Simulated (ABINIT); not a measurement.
**Cs2SnI6 (Fm-3m): Bethe-Salpeter spectra with ABINIT**

Wanted: excitons and ε₂ of Cs2SnI6 (Fm-3m), with cost.

Program: ABINIT 10.8.3. Level of theory: PBE and many-body steps on it, plane waves. Results are calculated unless marked as measured.

Most raw output is cut from this account.

**1. The structure**

It takes space group Fm-3m (No. 225, cubic). Conventional cell: a = 11.628 Å, b = 11.628 Å, c = 11.628 Å, α = 90.00°, β = 90.00°, γ = 90.00°. Nearest to Cs lie 12 I at 4.11 Å. Nearest to Sn lie 6 I at 2.85 Å. Nearest to I lie 1 Sn at 2.85 Å and 4 Cs at 4.11 Å. Farther neighbours and most contacts between anions are not listed.

The cell and positions come from the Crystallography Open Database and are kept as given unless a step says otherwise. Spin-orbit coupling is left out unless a step names it.

**2. Empty states on the mesh, 2×2×2 mesh, 276 bands**

This step: ABINIT 10.8.3; DFT, PBE, plane waves, norm-conserving pseudopotentials.

The sums over transitions need many empty states on a uniform mesh; this step solves for them.

Input file run.abi:

```
acell 3*1.0 Angstrom
rprim 
  -0.000000000000 5.813800000000 5.813800000000
  5.813800000000 -0.000000000000 5.813800000000
  5.813800000000 5.813800000000 -0.000000000000
ntypat 3
znucl 55 50 53
natom 9
typat 1 1 2 3 3 3 3 3 3
xred 
  0.250000000000 0.250000000000 0.250000000000
  0.750000000000 0.750000000000 0.750000000000
  0.000000000000 0.000000000000 0.000000000000
  0.754640000000 0.245360000000 0.245360000000
  0.245360000000 0.754640000000 0.245360000000
  0.245360000000 0.754640000000 0.754640000000
  0.754640000000 0.245360000000 0.754640000000
  0.245360000000 0.245360000000 0.754640000000
  0.754640000000 0.754640000000 0.245360000000
pp_dirpath "pseudos"
pseudos "Cs.upf, Sn.upf, I.upf"
ecut 38
ngkpt 2 2 2
nshiftk 1
shiftk 0 0 0
kptopt 1
chksymbreak 0
iscf -2
irdden 1
istwfk *1
nband 276
nbdbuf 24
tolwfr 1e-09
nstep 60
prtvol 0
indata_prefix "in"
outdata_prefix "out"
tmpdata_prefix "tmp"
```

Command:

```sh
$ OMP_NUM_THREADS=1 mpirun -n 3 abinit run.abi > log
```

Wall time 11 min (3 MPI ranks of Arm Neoverse V2, shared host); peak memory 0.93 GiB; 33 min of CPU time.

Numbers from this step:

* gap: 0.1687 eV
* k of the valence top: 0, 0, 0
* k of the conduction bottom: 0, 0, 0
* least direct gap: 0.1687 eV
* k points computed: 3
* lowest point of the top converged band, above the valence top: 25.94 eV

On this mesh the gap is 0.169 eV.

The density comes from a self-consistent run that is not shown.

**3. Screening, 2×2×2 mesh, 252 bands, screening to 81.6 eV**

The RPA dielectric matrix is built and inverted for each q.

This step: RPA screening on PBE, plane waves, norm-conserving pseudopotentials.

Changes to run.abi since step 2:

```diff
@@ -27,10 +27,11 @@
 chksymbreak 0
-iscf -2
-irdden 1
 istwfk *1
-nband 276
-nbdbuf 24
-tolwfr 1e-09
-nstep 60
-prtvol 0
+occopt 1
+irdwfk 1
+optdriver 3
+nband 252
+ecuteps 3
+inclvkb 2
+awtr 1
+symchi 1
 indata_prefix "in"
```

Command:

```sh
$ OMP_NUM_THREADS=1 mpirun -n 4 abinit run.abi > log
```

The job ended after 12 min (4 MPI ranks; peak memory 8.9 GiB).

This step gave:

| Quantity | Value |
| --- | --- |
| ε∞ with local fields, on this mesh, along the program's q direction | 11.00 |
| the same without local fields | 13.05 |
| plasma frequency | 25.82 eV |
| plane waves in the screening matrix | 645 |

Local fields lower ε∞ by 16 %. On a Γ-centred mesh this coarse the value itself is usually too large, while a short band sum pulls it down.

**4. Self-energy, 2×2×2 mesh, 252 bands, screening to 81.6 eV**

The self-energy is evaluated for the states that the input lists, and the levels follow from it, in one-shot runs by the linearised quasiparticle equation.

This step: G0W0 on PBE, plane waves, norm-conserving pseudopotentials.

Changes to run.abi since step 3:

```diff
@@ -30,8 +30,15 @@
 irdwfk 1
-optdriver 3
+optdriver 4
 nband 252
+gwcalctyp 0
+ecutsigx 38
+symsigma 1
+nkptgw 1
+kptgw 
+  0.0000000000 0.0000000000 0.0000000000
+bdgw 
+  93 99
 ecuteps 3
-inclvkb 2
-awtr 1
-symchi 1
+irdscr 1
+ppmodel 1
 indata_prefix "in"
```

Run time: 36 s. Hardware: 4 MPI ranks; peak memory 6.1 GiB; 2.4 min of CPU time.

Numbers from this step:

```
G0W0 gap on the points computed              : 1.336 eV
starting gap on the mesh                     : 0.1687 eV
k of the valence top                         : 0, 0, 0
k of the conduction bottom                   : 0, 0, 0
least direct G0W0 gap on the computed points : 1.336 eV
```

The gap on the mesh goes from 0.17 eV to 1.34 eV, a correction of +1.17 eV.

The gap opens by 1.167 eV; the next steps shift the empty bands rigidly by 1.167 eV.

**5. Excitons**

Light makes an electron and a hole together. The Bethe-Salpeter equation adds their screened attraction and their exchange, in a window of bands around the gap.

This step: Bethe-Salpeter equation on PBE with a scissors shift, plane waves, norm-conserving pseudopotentials.

Changes to run.abi since step 4:

```diff
@@ -30,15 +30,17 @@
 irdwfk 1
-optdriver 4
-nband 252
-gwcalctyp 0
-ecutsigx 38
-symsigma 1
-nkptgw 1
-kptgw 
-  0.0000000000 0.0000000000 0.0000000000
-bdgw 
-  93 99
+optdriver 99
+bs_calctype 1
+mbpt_sciss 1.167 eV
+bs_loband 79
+nband 106
+bs_exchange_term 1
+bs_coulomb_term 11
+bs_coupling 0
+bs_algorithm 1
+bs_freq_mesh 0 7 0.05 eV
+zcut 0.15 eV
 ecuteps 3
+ecutwfn 19
+inclvkb 2
 irdscr 1
-ppmodel 1
 indata_prefix "in"
```

Wall time 5.8 min (4 MPI ranks); peak memory 1.7 GiB.

This step gave:

* direct gap of the transition levels: 1.336 eV
* transitions in the window: 1496
* first strong exciton (over a fiftieth of the strongest listed): 1.572 eV
* lowest state: 1.082 eV
* binding of the lowest state below the direct gap: 0.2544 eV
* Coulomb term of one mesh cell: 0.2539 eV

The binding is 1.0 times the screened Coulomb term of one mesh cell (0.25 eV), so it is not shown settled.

The lowest state lies at 1.082 eV, 0.254 eV under the direct gap.

Lines within 3 meV are set at the lowest of them, and the highest group, which the list may cut short, is left out. Exciton lines, with heights relative to the strongest:

```tsv
position (eV)	lines merged	oscillator strength, relative
1.082	3	0.1
1.572	3	100
1.791	2	0.3
1.919	3	0.0
2.160	2	0.0
2.218	1	0.0
2.422	1	0.3
```

The ε₂ has structure finer than the step of the table below, so its rows give means over 0.2 eV, whole bins alone (the curve runs from 0 to 6.95 eV). Peaks (eV: height): BSE 1.55: 17.0, 4.65: 6.50, 5.65: 6.43, 6.35: 8.62; no electron-hole interaction 1.80: 15.9, 2.75: 3.65, 5.15: 6.37, 5.85: 7.76, 6.40: 6.35; Kohn-Sham, no shift 0.65: 15.6, 1.60: 3.64, 4.00: 6.33, 4.65: 7.75, 5.95: 8.12.

Mean over the three Cartesian directions of q; broadening 0.15 eV; transition window only. Limits: finite bands, cutoff and mesh; no spin-orbit coupling; coarse k mesh; exciton not shown settled in the k mesh. Table of ε₂ by photon energy; means over each step:

```tsv
photon energy (eV)	BSE	no electron-hole interaction	Kohn-Sham, no shift
0.2	0.0884	0.0562	1.27
0.4	0.194	0.120	4.63
0.6	0.345	0.204	13.2
0.8	0.601	0.326	7.81
1.0	1.13	0.535	2.56
1.2	2.56	0.955	1.45
1.4	8.09	2.05	1.81
1.6	14.9	6.09	3.24
1.8	5.86	13.9	1.72
2.0	2.15	6.55	1.00
2.2	1.29	2.36	1.14
2.4	1.42	1.51	0.786
2.6	1.04	2.13	0.827
2.8	0.602	3.25	0.781
3.0	0.563	1.54	0.781
3.2	0.743	1.06	1.13
3.4	1.24	1.15	2.26
3.6	1.89	0.792	3.13
3.8	1.28	0.881	5.62
4.0	1.07	0.785	6.00
4.2	1.27	0.835	3.68
4.4	2.51	1.28	3.74
4.6	5.48	2.45	6.71
4.8	4.63	3.45	6.00
5.0	3.37	5.90	4.22
5.2	2.32	5.77	5.92
5.4	3.58	3.43	6.19
5.6	6.12	4.09	5.89
5.8	5.49	7.08	6.50
6.0	3.94	5.50	7.40
6.2	6.41	4.36	4.13
6.4	8.34	6.09	3.88
6.6	6.97	6.21	5.00
6.8	6.49	5.88	4.92
```

**6. Triplet (no exchange term)**

Changes to run.abi since step 5:

```diff
@@ -33,5 +33,5 @@
 mbpt_sciss 1.167 eV
-bs_loband 79
-nband 106
-bs_exchange_term 1
+bs_loband 80
+nband 97
+bs_exchange_term 0
 bs_coulomb_term 11
@@ -39,3 +39,3 @@
 bs_algorithm 1
-bs_freq_mesh 0 7 0.05 eV
+bs_freq_mesh 0 5 0.05 eV
 zcut 0.15 eV
```

It took 45 s on 4 MPI ranks; peak memory 1.7 GiB.

The lowest triplet lies at 1.040 eV; without spin-orbit coupling triplets are dark, so no spectrum is read.

**7. Beyond Tamm-Dancoff**

Changes to run.abi since step 6:

```diff
@@ -35,5 +35,5 @@
 nband 97
-bs_exchange_term 0
+bs_exchange_term 1
 bs_coulomb_term 11
-bs_coupling 0
+bs_coupling 1
 bs_algorithm 1
```

Run time: 54 s. Hardware: 4 MPI ranks; peak memory 1.7 GiB.

This step gave:

```
direct gap of the transition levels              : 1.336 eV
transitions in the window                        : 256
lowest state                                     : 1.08 eV
binding of the lowest state below the direct gap : 0.2560 eV
Coulomb term of one mesh cell                    : 0.2539 eV
```

The binding is 1.0 times the screened Coulomb term of one mesh cell (0.25 eV), so it is not shown settled.

The lowest state lies at 1.080 eV, 0.256 eV under the direct gap.

**8. Model screening**

Changes to run.abi since step 7:

```diff
@@ -33,9 +33,9 @@
 mbpt_sciss 1.167 eV
-bs_loband 80
-nband 97
+bs_loband 79
+nband 106
 bs_exchange_term 1
-bs_coulomb_term 11
-bs_coupling 1
-bs_algorithm 1
-bs_freq_mesh 0 5 0.05 eV
+bs_coulomb_term 21
+bs_coupling 0
+bs_algorithm 2
+bs_freq_mesh 0 7 0.05 eV
 zcut 0.15 eV
@@ -44,3 +44,6 @@
 inclvkb 2
-irdscr 1
+mdf_epsinf 11
+irdden 1
+bs_haydock_niter 300
+bs_haydock_tol -0.02 0
 indata_prefix "in"
```

Elapsed: 5.9 min, on 4 MPI ranks; peak memory 1.9 GiB; 24 min of CPU time.

Numbers from this step:

* direct gap of the transition levels: 1.336 eV
* transitions in the window: 1496
* Coulomb term of one mesh cell: 0.2539 eV

The ε₂ has structure finer than the step of the table below, so its rows give means over 0.25 eV, whole bins alone (the curve runs from 0 to 6.95 eV). Peaks (eV: height): BSE 1.600: 15.4, 4.750: 4.53, 6.500: 8.46; no electron-hole interaction 1.800: 15.9, 2.750: 3.65, 5.150: 6.37, 5.850: 7.76, 6.400: 6.35; Kohn-Sham, no shift 0.650: 15.6, 1.600: 3.64, 4.000: 6.33, 4.650: 7.75, 5.950: 8.12.

Mean over the three Cartesian directions of q; broadening 0.15 eV; transition window only. Limits: finite bands, cutoff and mesh; no spin-orbit coupling; coarse k mesh; exciton not shown settled in the k mesh. The ε₂ by photon energy; means over each step:

```tsv
photon energy (eV)	BSE	no electron-hole interaction	Kohn-Sham, no shift
0.25	0.0955	0.0714	1.84
0.50	0.220	0.159	8.96
0.75	0.431	0.292	10.2
1.00	0.905	0.541	2.67
1.25	2.51	1.15	1.44
1.50	10.1	3.53	2.64
1.75	9.14	12.3	2.21
2.00	2.44	6.85	1.03
2.25	1.45	2.05	1.06
2.50	2.58	1.65	0.766
2.75	1.71	3.12	0.818
3.00	0.878	1.60	0.788
3.25	0.878	1.11	1.37
3.50	0.880	0.956	2.67
3.75	0.967	0.843	4.96
4.00	0.808	0.796	5.86
4.25	0.967	0.903	3.46
4.50	1.95	1.86	5.11
4.75	3.99	3.13	6.59
5.00	3.79	5.79	4.38
5.25	2.38	5.13	6.04
5.50	3.45	3.44	6.09
5.75	4.01	6.36	6.23
6.00	3.34	5.55	7.15
6.25	5.46	4.85	3.84
6.50	7.98	6.21	4.52
6.75	6.53	5.97	5.00
```

**9. Empty states on the mesh, 2×2×2 mesh, 122 bands**

This step: DFT, PBE, plane waves, norm-conserving pseudopotentials.

Changes to run.abi since step 8:

```diff
@@ -24,26 +24,13 @@
 nshiftk 1
-shiftk 0 0 0
-kptopt 1
+shiftk 0.11 0.21 0.31
+kptopt 3
 chksymbreak 0
+iscf -2
+irdden 1
 istwfk *1
-occopt 1
-irdwfk 1
-optdriver 99
-bs_calctype 1
-mbpt_sciss 1.167 eV
-bs_loband 79
-nband 106
-bs_exchange_term 1
-bs_coulomb_term 21
-bs_coupling 0
-bs_algorithm 2
-bs_freq_mesh 0 7 0.05 eV
-zcut 0.15 eV
-ecuteps 3
-ecutwfn 19
-inclvkb 2
-mdf_epsinf 11
-irdden 1
-bs_haydock_niter 300
-bs_haydock_tol -0.02 0
+nband 122
+nbdbuf 10
+tolwfr 1e-09
+nstep 60
+prtvol 0
 indata_prefix "in"
```

Elapsed: 6.5 min, on 4 MPI ranks; peak memory 1.1 GiB; 26 min of CPU time.

This step gave:

```
gap                                                           : 0.4188 eV
k of the valence top                                          : 0.055, 0.105, 0.155
k of the conduction bottom                                    : 0.055, 0.105, 0.155
least direct gap                                              : 0.4188 eV
k points computed                                             : 8
lowest point of the top converged band, above the valence top : 7.278 eV
```

On this mesh the gap is 0.419 eV.

**10. Shifted k mesh (2×2×2)**

This step: Bethe-Salpeter equation on PBE with a scissors shift, plane waves, norm-conserving pseudopotentials.

Changes to run.abi since step 9:

```diff
@@ -27,10 +27,23 @@
 chksymbreak 0
-iscf -2
+istwfk *1
+occopt 1
+irdwfk 1
+optdriver 99
+bs_calctype 1
+mbpt_sciss 1.167 eV
+bs_loband 79
+nband 106
+bs_exchange_term 1
+bs_coulomb_term 21
+bs_coupling 0
+bs_algorithm 2
+bs_freq_mesh 0 8 0.05 eV
+zcut 0.15 eV
+ecuteps 3
+ecutwfn 19
+inclvkb 2
+mdf_epsinf 11
 irdden 1
-istwfk *1
-nband 122
-nbdbuf 10
-tolwfr 1e-09
-nstep 60
-prtvol 0
+bs_haydock_niter 300
+bs_haydock_tol -0.02 0
 indata_prefix "in"
```

It took 7.2 min on 4 MPI ranks; peak memory 4.1 GiB.

Numbers from this step:

```
direct gap of the transition levels : 1.586 eV
transitions in the window           : 1496
Coulomb term of one mesh cell       : 0.2539 eV
```

The ε₂ has structure finer than the step of the table below, so its rows give means over 0.25 eV, whole bins alone (the curve runs from 0 to 7.95 eV). Peaks (eV: height): BSE 1.850: 3.66, 2.550: 1.92, 5.100: 3.62, 6.550: 6.31; no electron-hole interaction 2.050: 3.74, 2.750: 2.18, 5.200: 6.00, 7.300: 7.04; Kohn-Sham, no shift 0.900: 3.63, 1.600: 2.18, 4.050: 5.99, 6.150: 7.02.

Mean over the three Cartesian directions of q; broadening 0.15 eV; transition window only. Limits: finite bands, cutoff and mesh; no spin-orbit coupling; coarse k mesh; exciton not shown settled in the k mesh. ε₂ against photon energy; means over each step:

```tsv
photon energy (eV)	BSE	no electron-hole interaction	Kohn-Sham, no shift
0.25	0.0208	0.0175	0.172
0.50	0.0454	0.0374	0.583
0.75	0.0800	0.0632	2.33
1.00	0.139	0.102	2.56
1.25	0.272	0.173	1.16
1.50	0.708	0.342	1.73
1.75	2.55	0.980	1.73
2.00	2.28	3.04	1.04
2.25	1.07	1.90	0.912
2.50	1.65	1.21	0.702
2.75	1.38	1.99	0.656
3.00	0.793	1.45	0.544
3.25	0.710	1.02	0.705
3.50	0.793	0.831	1.41
3.75	0.745	0.711	2.80
4.00	0.556	0.615	5.38
4.25	0.594	0.579	4.30
4.50	0.833	0.843	3.93
4.75	1.86	1.86	5.26
5.00	3.41	3.58	5.37
5.25	2.76	5.52	5.20
5.50	2.16	3.82	5.05
5.75	3.27	4.35	5.32
6.00	3.98	5.43	6.41
6.25	4.86	5.41	6.24
6.50	6.01	5.04	4.73
6.75	5.64	5.14	4.14
7.00	5.51	5.56	3.97
7.25	5.07	6.74	3.51
7.50	4.68	5.58	2.38
7.75	5.53	4.53	1.53
```

**11. The runs together**

Times are wall times on 4 MPI ranks of Arm Neoverse V2, shared host, good to a factor of about two.

```tsv
run	mesh	transitions	broadening (eV)	direct gap (eV)	lowest state (eV)	binding (eV)	mesh cell's term (eV)	tallest peak (eV)	height	time
excitons	2×2×2	1496	0.15	1.336	1.082	0.254	0.254	1.55	17.0	5.8 min
triplet (no exchange term)	2×2×2	256	0.15	1.336	1.040	0.296	0.254	-	-	45 s
beyond Tamm-Dancoff	2×2×2	256	0.15	1.336	1.080	0.256	0.254	1.55	16.0	54 s
model screening	2×2×2	1496	0.15	1.336	-	-	0.254	1.60	15.4	5.9 min
shifted k mesh (2×2×2)	2×2×2	1496	0.15	1.586	-	-	0.254	6.55	6.31	7.2 min
```

**12. Outcome**

* excitons: lowest state 1.082 eV (not settled in the k mesh)
* triplet (no exchange term): lowest state 1.040 eV (not settled in the k mesh)
* beyond Tamm-Dancoff: lowest state 1.080 eV (not settled in the k mesh)
* model screening: tallest peak 1.6 eV
* shifted k mesh (2×2×2): tallest peak 6.5 eV

**Reading.** On the 2×2×2 mesh the lowest exciton lies at 1.082 eV, 0.254 eV below the direct gap; one cell of the mesh carries a screened Coulomb term of 0.25 eV, so this binding is not shown settled. That state is dark or weak; the first strong one lies at 1.572 eV. Bindings below are those of the lowest state. Triplet (no exchange term), against «excitons (2×2×2)»: the lowest state moves by −0.042 eV (keys changed: bs_loband, nband, bs_exchange_term and bs_freq_mesh). Triplets are dark. Beyond Tamm-Dancoff, against «excitons (2×2×2)»: the lowest state stays within 0.01 eV (keys changed: bs_loband, nband, bs_coupling and bs_freq_mesh). Model screening, against «excitons (2×2×2)»: the tallest peak goes from 1.55 eV to 1.60 eV (keys changed: bs_coulomb_term, bs_algorithm, irdscr, mdf_epsinf, irdden, bs_haydock_niter and bs_haydock_tol). Shifted k mesh (2×2×2), against «model screening (2×2×2)»: the tallest peak goes from 1.60 eV to 6.55 eV (keys changed: shiftk, kptopt and bs_freq_mesh). For «beyond Tamm-Dancoff» the program prints the energy to 0.01 eV alone, so further digits and smaller shifts mean nothing. Lines within a few meV of each other can be one level split by numerical noise, or distinct levels. Screening is static and electronic alone, and only transitions inside the band window count. The 2×2×2 mesh is coarse for this cell, which bears on the long-range parts of exchange and screening. The many-body steps are scalar-relativistic: spin-orbit coupling is not in them.

[Paths, hosts, dates, memory and timing lines, banners, echoed tables and standing remarks are left out of the program output.]

[Logs are printed without paths, hosts, clocks, repeated set-up lines and the standing remarks that a program may print on its own settings, such as how far it seeks lower states.]

[Runs of the session that timed out or met a known fault of the program may be left out.]

[Hosts, paths, dates, database ids (printed as entryN), source tags and the programs' standing remarks are cut or masked in the printed files.]

[G0W0 gaps are taken among the corrected bands and points alone; a level outside them can change the order at an edge.]

[Where the unnamed code stands beside ABINIT at settings called matched, ABINIT's density can come from a denser mesh and the files from another edition; pairs whose starting gaps differed by over 0.03 eV were left out, so agreement reads better than it is.]
